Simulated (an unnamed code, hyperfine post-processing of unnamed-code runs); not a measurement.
# LiMnO2: isotropic lines and sites in a paramagnetic 7Li spectrum

Calculated values: DFT, PBEsol+U, plane-wave PAW, default files (PAW set soft_2), collinear spin, scalar-relativistic (unnamed code), contact and point-dipole shifts scaled to 330 K with Θ = 0 K (a pure Curie law); spin-only moments, above the ordering temperature.

```
Mn O Li
1.0
     5.13937    0.00000    0.00000
     0.00000    5.20865    0.00000
     0.00000    0.00000    2.83910
Mn O Li
2 4 2
Direct
  0.50000 0.00000 0.28633
  0.00000 0.50000 0.71367
  0.32039 0.18126 0.78079
  0.17961 0.68126 0.21921
  0.67961 0.81874 0.78079
  0.82039 0.31874 0.21921
  0.00000 0.00000 0.99877
  0.50000 0.50000 0.00123
```

7Li MAS at 7.05 T (116.7 MHz), 62.5 kHz, 330 K; contact and dipolar shift alone, no orbital or quadrupolar part; lines under 1.5 % of the strongest are left out. NMR lines, with heights relative to the strongest:

```
position (ppm)  intensity
       -1537.4        1.9
       -1001.7        7.4
        -465.9         35
          69.8         39
         605.5         98
        1141.2        100
        1676.9         16
        2212.7        2.1
```

**Question.** Which lines are isotropic ones rather than spinning sidebands, and which Li atoms give them?

Sidebands are spaced by 536 ppm (the spinning rate over the resonance of 116.7 MHz). An isotropic line need not be the tallest: it is the area-weighted centre of its own family of sidebands, and the one that stays put when the rate is changed. Isotropic shifts: 605 ppm for atom 7 and the 1 atom equivalent to it (8 Mn through links of 76° (4), 86° (4) and 113 to 114° (4)), reduced anisotropy -1500 ppm.

Run time: 14 s on 4 threads of Arm Neoverse V1, shared host (unnamed code, SCF and fields at the nuclei, PBEsol+U, spin-polarised, LiMnO2, 8 atoms, k-mesh 4×4×7, cutoff 420 eV).

[Logs are printed without paths, hosts, clocks, repeated set-up lines and the standing remarks that a program may print on its own settings, such as how far it seeks lower states.]

[Hosts, paths, dates, database ids (printed as entryN), source tags and the programs' standing remarks are cut or masked in the printed files.]
